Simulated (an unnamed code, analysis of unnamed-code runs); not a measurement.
# Ca_Al in AlN (P6_3mc), charge 0, part 2 of 2

How does the lattice of AlN (P6_3mc) respond to Ca_Al at charge 0, and which states lie at the filling edge? The model is a cell of 72 host atoms with 1 Al taken out and 1 Ca put in.

unnamed code; plane-wave PAW DFT, PBE; relaxation and single points of a defect supercell.

So far: The structure; Relaxing the atoms, PBE.

## Step 3: Levels and charges at this geometry

Level of this step: plane-wave PAW DFT, PBE; single point of a neutral defect supercell on the structure relaxed with PBE; PAW set soft_1 (unnamed code).

The relaxed structure is kept and the sampling changed to a 2×2×2 shifted mesh. This run also reports how far each state near the gap is spread, and the spin density at the nuclei.

The sampling is now a 2×2×2 shifted mesh.

Contents of q0_M1.point/input.yaml:

```yaml
crystal:
  checkpoint: "../q0_M1.relax_smeared.run"
  host: checkpoint
basis:
  ecutwfc: 420
  xc_grid: 2
hamiltonian:
  xc: pbe
  pseudopotentials: { kind: paw, paw: { folder: soft_1 } }
kpoints:
  mp_grid: { grid: [2, 2, 2], shift: [0.5, 0.5, 0.5] }
magnetization:
  spin_polarized: true
  initial_magnetization: 1
  spin_locking: { lock_magnetization: hard }
scf:
  occupations: { method: fermi_dirac, width: 0.01 }
  max_iter: 60
output:
  forces: true
  eigenvalues: true
  charged_corrections:
    epsilon: [4.49, 4.49, 4.72]
    static_epsilon: [8.15, 8.15, 9.65]
    defect_position: [0.444444, 0.555556, 0.499618]
  eigenstates: { localisation: true }
  populations: true
  efg: {}
checkpoint:
  read: "../q0_M1.relax_smeared.run"
  write: "../q0_M1.point.run"
  compress: false
  write_wavefunctions: false
  write_every: 100000
```

Launch:

```
$ dft run input.yaml --threads 4 --pin off --max-ram 7536MiB --backend cpu --events-out ev --progress --plain --runs-dir out
```

Numbers of over 12 decimals in the logs are rounded to 6 here.

What it wrote:

```text
[...]
crystal.checkpoint: the structure is that of <dir>, a `relax` run, at its step 11: its result, under pbe at a charge of 0 e; 72 atoms read, 0 with a starting moment; crystal.structure_sha256 for this input is
[...]
Crystal: 72 atoms, lattice volume = 766.132 Å³
Basis set: ecut = 420 eV, 14913 PW (Γ), exchange–correlation on 128×128×144 points (8 copies of the dense FFT grid, shifted against one another)
Bands: 220, of which v1, the nominal top of the filled ones, is band 148 counted from 1 (147 counted from 0)
Symmetry: 1 space group operations
[...]
k-points: 4 of 8 (time reversal used)
[...]
Stability of the state it starts from, as read at its close in the collinear treatment: not read negative (Ritz values of 1 − χ₀K, real part plus size of imaginary part, from 0.92 to 1.2, by its mixing steps under no symmetry); [...]
Starting moments: Σ|m| = 1 μB on 72 of 72 sites; this step starts from the density that it was given
[...]
iter 1 solved again at ethr=1.27e-4 eV; its pass at ethr=3.10e-3 eV (dr2=3.75e-1 eV) is discarded
[...]
SCF iter  11: F=-34548.391893 eV  HF=-34548.391893 eV  |F-HF|=1.51e-9  |Δ(HF+E_count)|=   7.48e-9  Δρ=4.91e-7 (↑3.16e-7 ↓4.91e-7)  dr2=4.24e-9  dr2_m=2.18e-10  M=1.000 μB ∫|m|=1.085 μB  ethr=1.57e-11  ⟨swp⟩=3.0  Hψ=3443  notcnv=0
SCF 1 converged in 11 iterations: F = -34548.391893 eV  dr2 = 4.24e-9
[...]
SCF converged after 11 iterations
[...]
Magnetization: 1.0000 μB (148.0000 up, 147.0000 down)
Absolute magnetization: 1.0873 μB (∫|ρ↑−ρ↓|, with the PAW one-centre terms)
[...]
Per-site moments (μB) at R_I (Å): [(-1.3836278291988237e-5, 0.780486), (-0.000209042, 0.767518), (0.00482709, 0.785035), [... 69 left out ...]
Free energy (F): -34548.391893 eV
[...]
Internal energy: -34548.391810 eV  (E = F + TS)
E sigma→0 (E₀):  -34548.391851 eV
Entropy (-TS):   -0.000083 eV (-0.001 meV/atom)
Fermi energy:    7.418002 (↑ 9.491398, ↓ 7.418002) eV
[...]
--- Forces (eV/Å), atoms counted from 1 ---
  atom   1  Al     0.00532911     0.02717774     0.07450852
  atom   2  Al    -0.02090727     0.08215808     0.00965257
  [... 8 atoms left out ...]
  atom  11  N      0.14580753    -0.11900449    -0.05322577
  [... 22 atoms left out ...]
  atom  34  Ca     0.00123689     0.10897718     0.15220241
  atom  35  N     -0.15506344    -0.11283960    -0.06003442
  atom  36  N     -0.00375566     0.04009806    -0.09617103
  [... 3 atoms left out ...]
  atom  40  N     -0.00247387     0.03021367    -0.23700542
  atom  41  Al    -0.00015376    -0.07402671    -0.08945102
  atom  42  Al    -0.13753252     0.04025402     0.12469372
  atom  43  N      0.01264142     0.06625708    -0.02232418
  [... 1 atom left out ...]
  atom  45  Al     0.00076730     0.04410899     0.07852463
  [... 20 atoms left out ...]
  atom  66  Al     0.13762201     0.02650111     0.12739211
  [... 6 atoms left out ...]
  max |Σ_I F_I| component: 1.08e-4 eV/Å
--- PAW observables at the nuclei: V_zz in 10²¹ V/m², potentials from the cell's mean, atoms counted from 1 ---
  [... 20 lines on atoms farther from the defect left out ...]
  atom  11  N  V_zz =    +2.407842   η = 0.0993   by run symmetry: allowed
            electrostatic potential = -516.533469 V   contact ρ = 1416.083133 e/Å³   contact ρ_s (e/Å³): all electrons +0.180586, valence +0.462846
  [... 44 lines on atoms farther from the defect left out ...]
  atom  34  Ca V_zz =    +0.773865   η = 0.5196   by run symmetry: allowed
[...]
atom  35  N  V_zz =    +1.759315   η = 0.1239   by run symmetry: allowed
[...]
atom  36  N  V_zz =    -0.425749   η = 0.8445   by run symmetry: allowed
[...]
atom  40  N  V_zz =    -1.907793   η = 0.0879   by run symmetry: allowed
[...]
atom  41  Al V_zz =    +0.437096   η = 0.0899   by run symmetry: allowed
[...]
atom  42  Al V_zz =    +1.329646   η = 0.9242   by run symmetry: allowed
[...]
atom  43  N  V_zz =    -1.741167   η = 0.0282   by run symmetry: allowed
[...]
atom  45  Al V_zz =    -1.334206   η = 0.3016   by run symmetry: allowed
[...]
atom  66  Al V_zz =    -1.328898   η = 0.9460   by run symmetry: allowed
[...]
--- Band table (eV; the first three rows and the last of 8) ---
[...]
[... further k-points left out ...]
--- Löwdin populations: 72 sites ---
  site symbol       q [e]    m [muB]
     0     Al      1.9230    -0.0004
     1     Al      1.9608    -0.0083
  [... 8 atoms left out ...]
    10      N      5.9956     0.3550
  [... 22 atoms left out ...]
    33     Ca      8.1788     0.0091
    34      N      6.0133     0.3141
    35      N      6.0012     0.0190
  [... 3 atoms left out ...]
    39      N      6.1194     0.0084
    40     Al      1.9565    -0.0016
    41     Al      1.9518    -0.0008
    42      N      6.1226     0.0616
  [... 1 atom left out ...]
    44     Al      1.9519    -0.0002
  [... 20 atoms left out ...]
    65     Al      1.9514    -0.0012
  [... 6 atoms left out ...]
  spilling = 0.008334 (of n_electrons = 295.000000)
```

Elapsed: 2.2 min, on 4 threads of Arm Neoverse V1, shared host; peak memory 3.5 GiB.

Under PBE at a 2×2×2 shifted mesh the largest force component on this structure is 0.24 eV/Å, so it isn't at rest in these settings.

From eigenstates.tsv, first k-point; energies on the run's zero. The participation number counts the atoms that a state is spread over, of 72; bands count from 0.

```tsv
spin	band	energy (eV)	occupation	participation	largest share on	share
down	141	6.654	1.00	42.6	N11	0.05
down	142	6.704	1.00	38.9	N35	0.06
down	143	6.764	1.00	36.1	N23	0.06
down	144	6.901	1.00	21.5	N43	0.12
down	145	7.076	1.00	10.4	N40	0.23
down	146	7.296	1.00	9.3	N40	0.21
down	147	7.532	0.00	5.9	N35	0.32
down	148	12.140	0.00	33.6	Ca34	0.12
down	149	12.259	0.00	59.9	Ca34	0.04
down	150	12.372	0.00	63.9	Ca34	0.04
down	151	12.461	0.00	46.8	Ca34	0.09
up	142	6.673	1.00	40.4	N43	0.05
up	143	6.709	1.00	38.9	N11	0.05
up	144	6.790	1.00	40.9	N43	0.05
up	145	6.854	1.00	16.0	N11	0.15
up	146	7.090	1.00	10.5	N43	0.21
up	147	7.211	1.00	7.0	N40	0.32
up	148	12.127	0.00	33.0	Ca34	0.12
up	149	12.253	0.00	59.9	Ca34	0.04
up	150	12.359	0.00	62.4	Ca34	0.05
up	151	12.454	0.00	46.4	Ca34	0.09
up	152	12.525	0.00	54.8	Ca34	0.07
```

Under PBE at the first k-point of a 2×2×2 shifted mesh, the highest filled state is spin down, spread over 9 of 72 atoms, and the lowest empty one, 0.24 eV above it, is spin down, spread over 6 of 72 atoms.

Valence electrons by atom (Löwdin), nearest atoms first, with the excess over far atoms of the same element, which can also hold differences between inequivalent host sites (the log counts sites from 0):

```tsv
atom	distance from the centre (Å)	electrons	excess
Ca34	0.14	8.179	-
N43	2.11	6.123	0.108
N40	2.18	6.119	0.105
N35	2.26	6.013	-0.001
N11	2.27	5.996	-0.019
N36	3.03	6.001	-0.013
Al41	3.13	1.957	0.035
Al66	3.13	1.951	0.030
```

The largest moments in the atoms' spheres: N11 0.24, N35 0.21, N59 0.10, N43 0.04, Ca34 0.03, N51 0.03 μB.

Contact couplings A = (2/3) μ0 ge μB gN μN ρs / (2S h), for each element's most abundant magnetic isotope:

```tsv
atom	isotope	distance from the centre (Å)	contact spin density (e/Å³)	A (MHz)
Al10	27Al	3.19	-0.0940	-16.2
Al58	27Al	3.18	-0.0848	-14.7
Al2	27Al	3.19	-0.0732	-12.6
Al26	27Al	3.19	-0.0623	-10.8
Al9	27Al	3.20	-0.0563	-9.7
Al33	27Al	3.19	-0.0505	-8.7
N11	14N	2.27	0.181	8.6
N35	14N	2.26	0.153	7.3
Al50	27Al	5.41	-0.0299	-5.2
Al57	27Al	5.40	-0.0197	-3.4
```

From the caveats of place-levels on the PBE run of this state at a 2×2×2 shifted mesh, each cut to its opening words:

- charge 0 (1 μB): its displacements don't fall off away from the defect: farther atoms stand 0.016 Å off the host's places

## Step 4: Summary of results

| Quantity | Value |
| --- | --- |
| charge | 0 |
| total moment | 1.00 μB, locked in the input |
| energy gained in the first finished relaxation of this state as set up | 6.06 eV, from the randomly displaced start |
| largest displacement from the ideal sites | 0.37 Å |
| neighbours of Ca34 | N 2.18, N 2.19, N 2.19, N 2.28, N 2.94, Al 3.09, Al 3.09, Al 3.10, Al 3.10, Al 3.12 Å |
| move of Ca34 off its site | 0.14 Å |
| highest filled state at the first k-point | spin down, spread over 9 of 72 atoms |
| lowest empty state at the first k-point | 0.24 eV above it, spin down, spread over 6 of 72 atoms |
| largest moment in an atom's sphere | 0.24 μB on N11 |

What this shows: At charge 0 the cell relaxes by 6.06 eV from its start (a figure that depends in part on that start) in its first finished relaxation; after the last one (PBE) atoms stand up to 0.37 Å from the ideal sites; at the first k-point the highest filled state is spread over 9 of 72 atoms and the lowest empty one lies 0.24 eV above it. place-levels (PBE) holds charge 0 at 1 μB, and puts (+1/0) at 0.00 eV (with band filling) above the valence top, with a gap of 4.02 eV. The energy fell by 6.056 eV from the randomly displaced start; against the sites as typed, N11 ends farthest off, by 0.37 Å, once the mean shift is taken out. Limits: PBE makes the gap too small and tends to spread out bound carriers; force components of up to 0.24 eV/Å remain in a run at the final settings.

[Logs are printed without paths, hosts, clocks, repeated set-up lines and the standing remarks that a program may print on its own settings, such as how far it seeks lower states.]

[Hosts, paths, dates, database ids (printed as entryN), source tags and the programs' standing remarks are cut or masked in the printed files.]

[A defect's name tells the site on which it was built; relaxed atoms can leave that site.]

[For some hosts the program warned that the k-mesh of the response run may be too coarse for force constants and the static dielectric constant; such warnings are not shown here.]
